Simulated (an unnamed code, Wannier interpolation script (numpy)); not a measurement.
## CsAu: Hall response at cheaper and tighter settings

Aim: repeat the whole chain for CsAu with tighter settings, and see what each step buys.

Method: PBE, plane waves, spinors with spin–orbit coupling; Wannier interpolation on the unnamed code's states.

### 1. The starting structure

The structure is cubic, space group Pm-3m (No. 221). Conventional cell: a = 4.258 Å, b = 4.258 Å, c = 4.258 Å, α = 90.00°, β = 90.00°, γ = 90.00°. Nearest to Cs lie 8 Au at 3.69 Å. Nearest to Au lie 8 Cs at 3.69 Å. Farther neighbours are not listed.

The cell is taken from the Crystallography Open Database. 

### 2. SCF on spinors, the unnamed code

A spin Hall current needs spin–orbit coupling here, so the states are spinors from the start. The run fixes the density and the energy scale for the windows of the Wannier step. A path through the zone is solved too, as a test for the model.

input.yaml reads:

```yaml
crystal:
  lattice:
    - [4.258, 0.0, 0.0]
    - [0.0, 4.258, 0.0]
    - [0.0, 0.0, 4.258]
  atoms:
    - { symbol: Cs, position: [0.5, 0.5, 0.5] }
    - { symbol: Au, position: [0.0, 0.0, 0.0] }
kpoints:
  mp_grid: { grid: [4, 4, 4] }
  band_path:
    path:
      - [0.0, 0.0, 0.0]
      - [0.0, 0.5, 0.0]
      - [0.5, 0.5, 0.0]
      - [0.0, 0.0, 0.0]
      - [0.5, 0.5, 0.5]
      - [0.0, 0.5, 0.0]
    npoints: 15
scf:
  occupations: { method: fermi_dirac, width: 0.05 }
  n_extra_bands: 16
  max_iter: 120
hamiltonian:
  xc: pbe
magnetization:
  noncollinear: true
  spin_orbit: true
output:
  write_bands: true
  eigenvalues: true
checkpoint:
  write: ck
```

Started as:

```sh
dft run input.yaml --threads 4 --pin off --max-ram 9216MiB --backend cpu --events-out ev --progress --plain --runs-dir out
```

Numbers of over 12 decimals in the logs are rounded to 6 here.

What it wrote:

```text
scf.n_extra_bands = 16 over 28 filled bands (N_el = 28.0): the run solves 44 bands
Engine: dft, x86_64-unknown-linux-gnu
Pseudopotentials: kind: paw_fr
Pseudopotential: Cs, paw_fr, valence charge 9, recommended cutoff 420 eV (normal), Cs.paw#standard-fr
Pseudopotential: Au, paw_fr, valence charge 19, recommended cutoff 420 eV (normal), Au.paw#standard-fr
Functional definition: PBE
[...]
k-point 0: bands = [... 24 lower, 5.3356, 5.3356, 5.6038, 5.6038, 11.1943, 11.1943, 11.1943, 11.1943, ... 12 higher]
  k-point 1: bands = [... 24 lower, 5.4660, 5.4660, 5.6177, 5.6177, 10.0672, 10.0672, 11.1809, 11.1809, ... 12 higher]
  k-point 2: bands = [... 24 lower, 5.6354, 5.6354, 6.3152, 6.3152, 8.0593, 8.0593, 11.1647, 11.1647, ... 12 higher]
  k-point 9: bands = [... 24 lower, 5.7787, 5.7787, 7.1242, 7.1242, 8.3124, 8.3124, 8.8578, 8.8578, ... 12 higher]
[key lines of the parts left out:]
SCF converged after 10 iterations
Magnetization: |M| = 0.0000 μB,  M = (+0.0000, +0.0000, +0.0000) μB
Free energy (F): -18862.311271 eV
Fermi energy:    7.564205 eV
```

It took 5.5 s on 4 threads of AMD EPYC 9R14 (Zen 4), shared host; peak memory 0.67 GiB.

Numbers from this step:

```
Fermi energy                      : 7.564 eV
gap, the smaller of mesh and path : 0.935 eV
```

The run, held to time reversal, converged; its Fermi energy lies at 7.56 eV on this program's zero.

### 3. Wannier functions

The dense sums are done on a tight-binding model made from this coarse mesh. The frozen window covers the Fermi energy, where the model has to be best; the outer window reaches high to give the trial orbitals states to project on.

Trial orbitals: Cs 6s, Cs 6p, Au 6s, Au 6p and Au 5d (26 spinor functions). The windows are counted from 7.59 eV, midway between the highest filled and the lowest empty state of the run before: outer to 23.0 eV above it, frozen to 2.5 eV.

input.yaml, the sections that differ from step 2:

```yaml
kpoints:
  mp_grid: { grid: [4, 4, 4] }
checkpoint:
  read: ck
output:
  wannier:
    kmesh: [3, 3, 3]
    projections:
      - { species: Cs, l: s, shell: 6 }
      - { species: Cs, l: p, shell: 6 }
      - { species: Au, l: s, shell: 6 }
      - { species: Au, l: p, shell: 6 }
      - { species: Au, l: d, shell: 5 }
    seedname: w
    disentanglement: { window: [3.74, 30.59], frozen_window: [3.74, 10.06] }
# crystal, scf, hamiltonian, magnetization: as in step 2
```

What it wrote:

```text
Cs: the file doesn't list 6p, so it is added from the neutral free atom; the dataset's partial waves leave at most 4.1e-4 of an orbital's norm unspanned inside its sphere
Au: the file doesn't list 6p, so it is added from the neutral free atom; the dataset's partial waves leave at most 1.8e-2 of an orbital's norm unspanned inside its sphere
[...]
Crystal: 2 atoms, lattice volume = 77.200 Å³
[...]
k-point 0: bands = [... 24 lower, 5.3358, 5.3358, 5.6040, 5.6040, 11.1943, 11.1943, 11.1943, 11.1943, ... 12 higher]
  k-point 1: bands = [... 24 lower, 5.4661, 5.4661, 5.6179, 5.6179, 10.0672, 10.0672, 11.1809, 11.1809, ... 12 higher]
  k-point 2: bands = [... 24 lower, 5.6356, 5.6356, 6.3152, 6.3152, 8.0593, 8.0593, 11.1647, 11.1647, ... 12 higher]
  k-point 9: bands = [... 24 lower, 5.7789, 5.7789, 7.1243, 7.1243, 8.3124, 8.3124, 8.8578, 8.8578, ... 12 higher]
[key lines of the parts left out:]
SCF converged after 3 iterations
Magnetization: |M| = 0.0000 μB,  M = (+0.0000, +0.0000, +0.0000) μB
Free energy (F): -18862.311272 eV
Fermi energy:    7.564249 eV
```

Wall time 6.3 s (4 threads); peak memory 0.75 GiB; 21 s of CPU time.

The run warns that some states missed the solver's threshold; the test on the path below shows whether that reached the model.

The run wrote the overlaps, projections and energies for the next step.

### 4. Sums over the zone

Now the model is summed over the zone. Several meshes show the convergence; the finer ones use the symmetry of the state to skip equivalent points.

A script picks the subspace from the projections, lowers the spread by a short descent, and takes spin and orbital operators from the orthonormalised projections. Pairs of states closer than 0.02 eV are damped in the spin and orbital sums (the key broadening serves the optics alone). Meshes are rounded to multiples of the Wannier mesh, and the results are averaged over the point group, which imposes its zeros and equalities. The tops of the windows are set anew from the energies on the Wannier mesh. 

berry.in reads:

```
seed = w
model = projections
fermi_energy = 7.59173
temperature = 300
threads = 4
meshes = 24 24 24  48 48 48  75 75 75
reduce_mesh = true
outer_window = 3.74 29.52
frozen_window = 3.74 10.06
subspace_iterations = 15
spread_steps = 150
start = atomic
broadening = 0.1
bands_file = bands.tsv
path = 0 0 0  0 0.5 0  0.5 0.5 0  0 0 0  0.5 0.5 0.5  0 0.5 0
check_window = 1.97
```

Started as:

```sh
python berry.py berry.in
```

What it wrote:

```text
Wannier interpolation of Berry-phase quantities

 bands 90, functions 26, k-points 27 (3 3 3), neighbours 6
 states in the outer window: 64 to 70; frozen: 12 to 16
 subspace: Omega_I = 47.1615 A^2 after 15 iterations; least singular value of the projections 1.69e-10; spread descent 150 steps; share on the trial orbitals 0.9053
 total spread 99.0631 A^2
   n      centre (A)                     spread (A^2)
   1    2.1534    2.1587    2.1321     6.2049
   2    2.1079    2.1030    2.1260     6.1771
   3    1.9807    2.2864    2.0075     8.4141
   4    2.2785    1.9692    2.2480     8.4318
   5    1.8369    1.8042    2.1374     7.5512
   6    2.4011    2.4608    2.1199     7.4619
[...]
sums are averaged over 96 operations of the point group (48 with time reversal)

 bands on the path within 1.97 eV of the Fermi level: miss against the run's own, r.m.s. 571.9 meV, largest 2633 meV (592 levels)
 model ready after 2 s

 anomalous Hall conductivity at the Fermi level (S/cm)
   mesh            T = 0: yz          zx          xy    |  T: yz          zx          xy       seconds   points summed
   24   24   24          0.0         0.0         0.0  |         0.0         0.0         0.0       3.4     13824
   48   48   48          0.0         0.0         0.0  |         0.0         0.0         0.0       1.4      4455
   75   75   75          0.0         0.0         0.0  |         0.0         0.0         0.0       3.1     12285
 mesh 24 24 24: spin Hall z:xy x:yz y:zx      -1.5      -1.5      -1.5; orbital    -276.7    -276.7    -276.7; Nernst   0.000   0.000   0.000
 mesh 48 48 48: spin Hall z:xy x:yz y:zx       5.1       5.1       5.1; orbital    -322.0    -322.0    -322.0; Nernst   0.000   0.000   0.000
 mesh 75 75 75: spin Hall z:xy x:yz y:zx       5.9       5.9       5.9; orbital    -322.0    -322.0    -322.0; Nernst   0.000   0.000   0.000
 largest part removed by the averaging on the shifted mesh 24 24 24 (noise of model and mesh): ahc 5, shc 86, ohc 27

 at the Fermi level, T = 300 K: states below 12.025, density of states 0.227 /eV a cell
[...]
plasma energies xx yy zz (eV):    3.041    3.041    3.041
[...]
spin Hall conductivity ((hbar/e) S/cm); rows current, columns field
   x         0.0        0.0        0.0
             0.0        0.0        5.9
             0.0       -5.9        0.0
   y         0.0        0.0       -5.9
             0.0        0.0        0.0
             5.9        0.0        0.0
   z         0.0        5.9        0.0
            -5.9        0.0        0.0
             0.0        0.0        0.0
 orbital (atom-centred) Hall conductivity ((hbar/e) S/cm); rows current, columns field
   x         0.0        0.0        0.0
             0.0        0.0     -322.0
             0.0      322.0        0.0
   y         0.0        0.0      322.0
             0.0        0.0        0.0
          -322.0        0.0        0.0
   z         0.0     -322.0        0.0
           322.0        0.0        0.0
             0.0        0.0        0.0
[...]
done after 10 s
```

The job ended after 11 s (4 threads; peak memory 0.16 GiB).

The model misses the run's bands near the Fermi energy by more than 50 meV r.m.s. or 400 meV, so its sums are not taken as properties.

Numbers from this step:

| Item | Value |
| --- | --- |
| least singular value of the projections | 1.69e-10 |
| miss along the path near the Fermi energy, r.m.s. | 0.5719 eV |
| miss along the path near the Fermi energy, largest | 2.633 eV |

### 5. The state with spin–orbit coupling, the unnamed code

The chain is run anew with the self-consistent mesh and the top of the frozen window raised together, so their effects aren't told apart.

input.yaml, the sections that differ from step 3:

```yaml
kpoints:
  mp_grid: { grid: [5, 5, 5] }
  band_path:
    path:
      - [0.0, 0.0, 0.0]
      - [0.0, 0.5, 0.0]
      - [0.5, 0.5, 0.0]
      - [0.0, 0.0, 0.0]
      - [0.5, 0.5, 0.5]
      - [0.0, 0.5, 0.0]
    npoints: 15
output:
  write_bands: true
  eigenvalues: true
checkpoint:
  write: ck
# crystal, scf, hamiltonian, magnetization: as in step 3
```

Started as:

```sh
dft run input.yaml --threads 4 --pin off --max-ram 9216MiB --backend cpu --events-out ev --progress --plain --runs-dir out
```

What it wrote:

```text
[...]
Crystal: 2 atoms, lattice volume = 77.200 Å³
Basis set: ecut = 420 eV, 1503 PW (Γ)
Bands: 44, of which v1, the nominal top of the filled ones, is band 28 counted from 1 (27 counted from 0)
Symmetry: 48 space group operations + 48 with time reversal
[...]
k-points: 10 of 125
Projection manifold: j_resolved (fully-relativistic pseudo-atomic orbitals)
[...]
k-point 0: bands = [... 24 lower, 5.3151, 5.3151, 5.5827, 5.5827, 11.1924, 11.1924, 11.1924, 11.1924, ... 12 higher]
  k-point 1: bands = [... 24 lower, 5.3981, 5.3981, 5.5919, 5.5919, 10.5401, 10.5401, 11.1843, 11.1843, ... 12 higher]
  k-point 2: bands = [... 24 lower, 5.6107, 5.6107, 5.9411, 5.9411, 8.5603, 8.5603, 11.1687, 11.1687, ... 12 higher]
  k-point 9: bands = [... 24 lower, 5.6816, 5.6816, 6.4631, 6.4631, 8.7927, 8.7927, 9.2365, 9.2365, ... 12 higher]
[key lines of the parts left out:]
SCF converged after 10 iterations
Magnetization: |M| = 0.0000 μB,  M = (+0.0000, +0.0000, +0.0000) μB
Free energy (F): -18862.328728 eV
Fermi energy:    7.518685 eV
```

Run time: 5.4 s. Hardware: 4 threads; peak memory 0.67 GiB; 20 s of CPU time.

Numbers from this step:

- Fermi energy: 7.519 eV
- gap, the smaller of mesh and path: 0.941 eV

The run, held to time reversal, converged; its Fermi energy lies at 7.52 eV on this program's zero.

Against the run before, the free energy moves by -8.7 meV an atom.

### 6. Overlaps and projections

The Wannier step is made anew for this run.

Trial orbitals: Cs 6s, Cs 6p, Au 6s, Au 6p and Au 5d (26 spinor functions). The windows are counted from 7.58 eV, midway between the highest filled and the lowest empty state of the run before: outer to 23.0 eV above it, frozen to 3.5 eV.

input.yaml, the sections that differ from step 5:

```yaml
kpoints:
  mp_grid: { grid: [5, 5, 5] }
checkpoint:
  read: ck
output:
  wannier:
    kmesh: [3, 3, 3]
    projections:
      - { species: Cs, l: s, shell: 6 }
      - { species: Cs, l: p, shell: 6 }
      - { species: Au, l: s, shell: 6 }
      - { species: Au, l: p, shell: 6 }
      - { species: Au, l: d, shell: 5 }
    seedname: w
    disentanglement: { window: [3.72, 30.58], frozen_window: [3.72, 11.05] }
# crystal, scf, hamiltonian, magnetization: as in step 5
```

What it wrote:

```text
[...]
Crystal: 2 atoms, lattice volume = 77.200 Å³
Basis set: ecut = 420 eV, 1503 PW (Γ)
Bands: 44, of which v1, the nominal top of the filled ones, is band 28 counted from 1 (27 counted from 0)
Symmetry: 48 space group operations + 48 with time reversal
[...]
k-points: 10 of 125
Projection manifold: j_resolved (fully-relativistic pseudo-atomic orbitals)
[...]
k-point 0: bands = [... 24 lower, 5.3151, 5.3151, 5.5827, 5.5827, 11.1924, 11.1924, 11.1924, 11.1924, ... 12 higher]
  k-point 1: bands = [... 24 lower, 5.3981, 5.3981, 5.5920, 5.5920, 10.5401, 10.5401, 11.1843, 11.1843, ... 12 higher]
  k-point 2: bands = [... 24 lower, 5.6107, 5.6107, 5.9411, 5.9411, 8.5603, 8.5603, 11.1687, 11.1687, ... 12 higher]
  k-point 9: bands = [... 24 lower, 5.6816, 5.6816, 6.4631, 6.4631, 8.7927, 8.7927, 9.2365, 9.2365, ... 12 higher]
[key lines of the parts left out:]
SCF converged after 3 iterations
Magnetization: |M| = 0.0000 μB,  M = (+0.0000, +0.0000, +0.0000) μB
Free energy (F): -18862.328728 eV
Fermi energy:    7.518696 eV
```

Elapsed: 6.2 s, on 4 threads; peak memory 0.75 GiB; 20 s of CPU time.

The run warns that some states missed the solver's threshold; the test on the path below shows whether that reached the model.

The run wrote the overlaps, projections and energies for the next step.

### 7. Interpolation on dense meshes

The script again builds its own model from the overlaps and sums it.

berry.in reads:

```
seed = w
model = projections
fermi_energy = 7.58328
temperature = 300
threads = 4
meshes = 24 24 24  48 48 48  75 75 75
reduce_mesh = true
outer_window = 3.72 29.52
frozen_window = 3.72 11.05
subspace_iterations = 15
spread_steps = 150
start = atomic
broadening = 0.05
bands_file = bands.tsv
path = 0 0 0  0 0.5 0  0.5 0.5 0  0 0 0  0.5 0.5 0.5  0 0.5 0
check_window = 1.97
```

Started as:

```sh
python berry.py berry.in
```

What it wrote:

```text
Wannier interpolation of Berry-phase quantities

 bands 90, functions 26, k-points 27 (3 3 3), neighbours 6
 states in the outer window: 64 to 70; frozen: 12 to 16
 subspace: Omega_I = 47.7385 A^2 after 15 iterations; least singular value of the projections 2.04e-10; spread descent 65 steps; share on the trial orbitals 0.9026
 total spread 99.9209 A^2
   n      centre (A)                     spread (A^2)
   1    2.1602    2.1289    2.1299     6.1332
   2    2.0989    2.1311    2.1274     6.1326
   3    1.9791    2.2899    2.0338     8.4924
   4    2.2801    1.9658    2.2380     8.5105
   5    1.8060    1.7681    2.1552     7.5455
   6    2.4505    2.4878    2.0904     7.5323
[...]
sums are averaged over 96 operations of the point group (48 with time reversal)

 bands on the path within 1.97 eV of the Fermi level: miss against the run's own, r.m.s. 509.2 meV, largest 1363 meV (545 levels)
 model ready after 2 s

 anomalous Hall conductivity at the Fermi level (S/cm)
   mesh            T = 0: yz          zx          xy    |  T: yz          zx          xy       seconds   points summed
   24   24   24          0.0         0.0         0.0  |         0.0         0.0         0.0       3.6     13824
   48   48   48          0.0         0.0         0.0  |         0.0         0.0         0.0       1.4      4455
   75   75   75          0.0         0.0         0.0  |         0.0         0.0         0.0       3.2     12285
 mesh 24 24 24: spin Hall z:xy x:yz y:zx      -4.9      -4.9      -4.9; orbital    -263.5    -263.5    -263.5; Nernst   0.000   0.000   0.000
 mesh 48 48 48: spin Hall z:xy x:yz y:zx      11.7      11.7      11.7; orbital    -342.2    -342.2    -342.2; Nernst   0.000   0.000   0.000
 mesh 75 75 75: spin Hall z:xy x:yz y:zx      11.4      11.4      11.4; orbital    -343.2    -343.2    -343.2; Nernst   0.000   0.000   0.000
 largest part removed by the averaging on the shifted mesh 24 24 24 (noise of model and mesh): ahc 0, shc 66, ohc 38

 at the Fermi level, T = 300 K: states below 12.042, density of states 0.181 /eV a cell
[...]
plasma energies xx yy zz (eV):    1.902    1.902    1.902
[...]
spin Hall conductivity ((hbar/e) S/cm); rows current, columns field
   x         0.0        0.0        0.0
             0.0        0.0       11.4
             0.0      -11.4        0.0
   y         0.0        0.0      -11.4
             0.0        0.0        0.0
            11.4        0.0        0.0
   z         0.0       11.4        0.0
           -11.4        0.0        0.0
             0.0        0.0        0.0
 orbital (atom-centred) Hall conductivity ((hbar/e) S/cm); rows current, columns field
   x         0.0        0.0        0.0
             0.0        0.0     -343.2
             0.0      343.2        0.0
   y         0.0        0.0      343.2
             0.0        0.0        0.0
          -343.2        0.0        0.0
   z         0.0     -343.2        0.0
           343.2        0.0        0.0
             0.0        0.0        0.0
[...]
done after 10 s
```

It took 10 s on 4 threads; peak memory 0.16 GiB.

The model misses the run's bands near the Fermi energy by more than 50 meV r.m.s. or 400 meV, so its sums are not taken as properties.

This step gave:

| Item | Value |
| --- | --- |
| least singular value of the projections | 2.04e-10 |
| miss along the path near the Fermi energy, r.m.s. | 0.5092 eV |
| miss along the path near the Fermi energy, largest | 1.363 eV |

### 8. The state with spin–orbit coupling, the unnamed code

The chain is run anew with the self-consistent mesh, the Wannier mesh and the top of the frozen window raised together, so their effects aren't told apart.

input.yaml, the sections that differ from step 6:

```yaml
kpoints:
  mp_grid: { grid: [6, 6, 6] }
  band_path:
    path:
      - [0.0, 0.0, 0.0]
      - [0.0, 0.5, 0.0]
      - [0.5, 0.5, 0.0]
      - [0.0, 0.0, 0.0]
      - [0.5, 0.5, 0.5]
      - [0.0, 0.5, 0.0]
    npoints: 15
output:
  write_bands: true
  eigenvalues: true
checkpoint:
  write: ck
# crystal, scf, hamiltonian, magnetization: as in step 6
```

Started as:

```sh
dft run input.yaml --threads 4 --pin off --max-ram 9216MiB --backend cpu --events-out ev --progress --plain --runs-dir out
```

What it wrote:

```text
[...]
Crystal: 2 atoms, lattice volume = 77.200 Å³
Basis set: ecut = 420 eV, 1503 PW (Γ)
Bands: 44, of which v1, the nominal top of the filled ones, is band 28 counted from 1 (27 counted from 0)
Symmetry: 48 space group operations + 48 with time reversal
[...]
k-points: 20 of 216
Projection manifold: j_resolved (fully-relativistic pseudo-atomic orbitals)
[...]
k-point 0: bands = [... 24 lower, 5.3218, 5.3218, 5.5896, 5.5896, 11.1932, 11.1932, 11.1932, 11.1932, ... 12 higher]
  k-point 1: bands = [... 24 lower, 5.3801, 5.3801, 5.5961, 5.5961, 10.8064, 10.8064, 11.1872, 11.1872, ... 12 higher]
  k-point 2: bands = [... 24 lower, 5.6119, 5.6119, 5.6181, 5.6181, 9.1979, 9.1979, 11.1735, 11.1735, ... 12 higher]
  k-point 19: bands = [... 24 lower, 5.7642, 5.7642, 7.1166, 7.1166, 8.3085, 8.3085, 8.8545, 8.8545, ... 12 higher]
[key lines of the parts left out:]
SCF converged after 10 iterations
Magnetization: |M| = 0.0000 μB,  M = (+0.0000, +0.0000, +0.0000) μB
Free energy (F): -18862.323920 eV
Fermi energy:    7.558595 eV
```

Elapsed: 6.2 s, on 4 threads; peak memory 0.65 GiB.

This step gave:

- Fermi energy: 7.559 eV
- gap, the smaller of mesh and path: 0.939 eV

The run, held to time reversal, converged; its Fermi energy lies at 7.56 eV on this program's zero.

Against the run before, the free energy moves by 2.4 meV an atom.

(Part 1 of 2 ends here.)

[Logs and program files are shortened in this print: banners, set-up blocks, solver, clock and traceback lines can be left out without a mark of their own.]

[Logs are printed without paths, hosts, clocks, repeated set-up lines and the standing remarks that a program may print on its own settings, such as how far it seeks lower states.]

[Hosts, paths, dates, database ids (printed as entryN), source tags and the programs' standing remarks are cut or masked in the printed files.]

[Where a cell is said to come from a database of computed structures, the database is the Materials Project.]

[Lattice constants of own cells that a recipe calls measured were typed without a cited source.]
